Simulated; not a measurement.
# MnPd: which magnetic order is lowest

Wanted: the moments of MnPd and the energy of each order that was tried.

Method: LDA; plane-wave spin-polarised DFT, collinear, default PAW files, self-consistent single point.

This is a report of a sequence of runs, with most program output left out.

**1. Set-up**

It takes space group Pm-3m (No. 221, cubic). The conventional cell has a = 3.110 Å, b = 3.110 Å, c = 3.110 Å, α = 90.00°, β = 90.00°, γ = 90.00°. Nearest to Mn lie 8 Pd at 2.69 Å. Pd has 8 Mn at 2.69 Å nearest. Farther neighbours are not listed.

**2. Run 1 (ferro +)**

A self-consistent run from these starting moments shows which magnetic state they lead to.

All moments start parallel, the simplest order.

The input, input.yaml:

```yaml
crystal:
  lattice:
    - [3.11012508, 0.0, 0.0]
    - [0.0, 3.11012508, 0.0]
    - [0.0, 0.0, 3.11012508]
  atoms:
    - { symbol: Mn, position: [0.0, 0.0, 0.0], spin: 3.5 }
    - { symbol: Pd, position: [0.5, 0.5, 0.5] }
magnetization:
  spin_polarized: true
kpoints:
  mp_grid: { grid: [14, 14, 14] }
hamiltonian:
  xc: lda
scf:
  occupations: { method: fermi_dirac, width: 0.05 }
  lower_state_search: "off"
checkpoint:
  write: ground.run
  compress: false
  write_wavefunctions: false
  write_every: 100000
```

Started as:

```
$ dft run input.yaml --threads 2 --pin off --max-ram 5120MiB --backend cpu --events-out ev --progress --plain --runs-dir out
```

Run time: 5 s. Hardware: 2 threads of Arm Neoverse V2, shared host; peak memory 0.38 GiB.

Site moment by atom:

| atom | site moment (μB) |
| --- | --- |
| Mn1 | 3.87 |
| Pd2 | 0.38 |

The run ends ferromagnetic, with moments up to 3.87 μB.

**3. Run 2 (antiferro q=(1/2,1/2,1/2) +−)**

Wavevectors q are in fractions of the reciprocal vectors of the first cell as typed.

Now an order with opposed moments, at the same cutoff and smearing.

The cell is doubled to 4 atoms to hold this order.

input.yaml, the sections that differ from step 2:

```yaml
crystal:
  lattice:
    - [6.22025016, 0.0, 0.0]
    - [3.11012508, 3.11012508, 0.0]
    - [3.11012508, 0.0, 3.11012508]
  atoms:
    - { symbol: Mn, position: [0.0, 0.0, 0.0], spin: 3.5 }
    - { symbol: Mn, position: [0.5, 0.0, 0.0], spin: -3.5 }
    - { symbol: Pd, position: [0.75, 0.5, 0.5] }
    - { symbol: Pd, position: [0.25, 0.5, 0.5] }
kpoints:
  mp_grid: { grid: [7, 14, 14] }
# magnetization, hamiltonian, scf, checkpoint: as in step 2
```

It took 8.9 s on 2 threads; peak memory 0.49 GiB.

Site moment by atom:

| atom | site moment (μB) |
| --- | --- |
| Mn1 | 3.79 |
| Mn2 | -3.79 |
| Pd3 | 0.00 |
| Pd4 | 0.00 |

The run ends antiferromagnetic, with moments up to 3.79 μB, 34.3 meV an atom below the first run in free energy.

**4. Start 3: antiferro q=(0,1/2,1/2) +−**

This order needs a doubled cell of 4 atoms.

This run holds the same structure in another cell (a 6.220 → 3.110 Å, b 4.398 → 6.220 Å, α 60.0 → 45.0°, β 45.0 → 90.0°, γ 45.0 → 90.0°).

input.yaml, the sections that differ from step 3:

```yaml
crystal:
  lattice:
    - [3.11012508, 0.0, 0.0]
    - [0.0, 6.22025016, 0.0]
    - [0.0, 3.11012508, 3.11012508]
  atoms:
    - { symbol: Mn, position: [0.0, 0.0, 0.0], spin: 3.5 }
    - { symbol: Mn, position: [0.0, 0.5, 0.0], spin: -3.5 }
    - { symbol: Pd, position: [0.5, 0.0, 0.5] }
    - { symbol: Pd, position: [0.5, 0.5, 0.5] }
kpoints:
  mp_grid: { grid: [14, 7, 14] }
# magnetization, hamiltonian, scf, checkpoint: as in step 3
```

It took 25 s on 2 threads; peak memory 0.75 GiB; 49 s of CPU time.

Site moment by atom:

```
atom  site moment (μB)
 Mn1              3.83
 Mn2             -3.83
 Pd3              0.00
 Pd4              0.00
```

The run ends antiferromagnetic, with moments up to 3.83 μB, 23.2 meV an atom below the first run in free energy.

**5. Start 4: antiferro q=(0,0,1/2) +−**

This order needs a doubled cell of 4 atoms.

This run holds the same structure in another cell (b 6.220 → 3.110 Å, c 4.398 → 6.220 Å, α 45.0 → 90.0°).

input.yaml, the sections that differ from step 4:

```yaml
crystal:
  lattice:
    - [3.11012508, 0.0, 0.0]
    - [0.0, 3.11012508, 0.0]
    - [0.0, 0.0, 6.22025016]
  atoms:
    - { symbol: Mn, position: [0.0, 0.0, 0.0], spin: 3.5 }
    - { symbol: Mn, position: [0.0, 0.0, 0.5], spin: -3.5 }
    - { symbol: Pd, position: [0.5, 0.5, 0.25] }
    - { symbol: Pd, position: [0.5, 0.5, 0.75] }
kpoints:
  mp_grid: { grid: [14, 14, 7] }
# magnetization, hamiltonian, scf, checkpoint: as in step 4
```

Run time: 21 s. Hardware: 2 threads; peak memory 0.71 GiB.

The run ends antiferromagnetic, with moments up to 3.80 μB, 14.9 meV an atom below the first run in free energy.

**6. The states side by side**

Lowest of the starts tried; no proof of the ground state. Ranking, by row:

| typed order | final state | order kept | energy over the lowest (meV an atom) | energy (meV a magnetic atom) | largest moment (μB) | net moment (μB a cell) | atoms |
| --- | --- | --- | --- | --- | --- | --- | --- |
| antiferro q=(1/2,1/2,1/2) +- | antiferromagnetic | yes | 0 | 0 | 3.785 | 0 | 4 |
| antiferro q=(0,1/2,1/2) +- | antiferromagnetic | yes | 11.11 | 22.21 | 3.827 | 0 | 4 |
| antiferro q=(0,0,1/2) +- | antiferromagnetic | yes | 19.39 | 38.79 | 3.8 | 0 | 4 |
| ferro + | ferromagnetic | yes | 34.34 | 68.69 | 3.87 | 4.435 | 2 |

**7. Check by the couplings**

Couplings from a run on the lowest state (constrained moments), the nearest shells, then any above a tenth of the largest J:

```
 pair  distance (Å)  mean J (meV)  range within the shell (meV)
Mn–Mn          3.11         -3.10                             0
Mn–Mn          4.40        -0.974                             0
Mn–Mn          5.39         0.932                             0
Mn–Mn          6.22        -0.204                             0
Mn–Mn          6.95        -0.614                             0
Mn–Mn          7.62         0.627                             0
Mn–Mn          8.80         0.933                             0
Mn–Mn          9.33        -0.454                           1.3
Mn–Mn          9.84        -0.453                             0
Mn–Mn         10.32         0.425                             0
```

With E = −Σ J e·e over ordered pairs, summed pair by pair out to 10.77 Å, the orders cost (meV a magnetic atom):

```
                 typed order  self-consistent  from the couplings
antiferro q=(1/2,1/2,1/2) +-              0.0                 0.0
  antiferro q=(0,1/2,1/2) +-             22.2               -14.0
    antiferro q=(0,0,1/2) +-             38.8                52.6
                     ferro +             68.7                58.7
```

**8. Results**

- lowest state found: antiferromagnetic (typed antiferro q=(1/2,1/2,1/2) +−)
- largest site moment in that state: 3.79 μB
- net moment a cell in that state: 0 μB
- next state: antiferromagnetic, 22.2 meV a magnetic atom higher

Of the runs that finished, the antiferromagnetic state from the start «antiferro q=(1/2,1/2,1/2) +−» lies lowest, with moments up to 3.79 μB, 22 meV a magnetic atom below the next, another antiferromagnetic state. The moments on Mn change by no more than 3 % between the orders, so they keep their size. A coupling run on the lowest state with moments reads a negative rotation (-58 meV a cell at q = (0.00, 0.00, -0.50) of its cell, a point of a coarse mesh), so another order, collinear or not, may lie lower; for orders in the ranking the self-consistent energies outweigh this reading. The couplings rank the orders otherwise than the self-consistent runs; why was not tested.

**Limits.** Only free energies at a smearing of 0.05 eV are compared; with states at the Fermi level the differences shift at zero width. Only 4 distinct collinear end states were compared; further patterns, canted and longer-period orders are not in the ranking. The cell is a computed entry of a database, at its computed volume; whether it is the phase that this substance takes at low temperature was not checked, so the results belong to this structure alone. The program's own search for lower states was off in the run that this rests on.

[Logs and program files are shortened in this print: banners, set-up blocks, solver, clock and traceback lines can be left out without a mark of their own.]

[Logs are printed without paths, hosts, clocks, repeated set-up lines and the standing remarks that a program may print on its own settings, such as how far it seeks lower states.]

[Hosts, paths, dates, database ids (printed as entryN), source tags and the programs' standing remarks are cut or masked in the printed files.]

[Where a cell is said to come from a database of computed structures, the database is the Materials Project.]
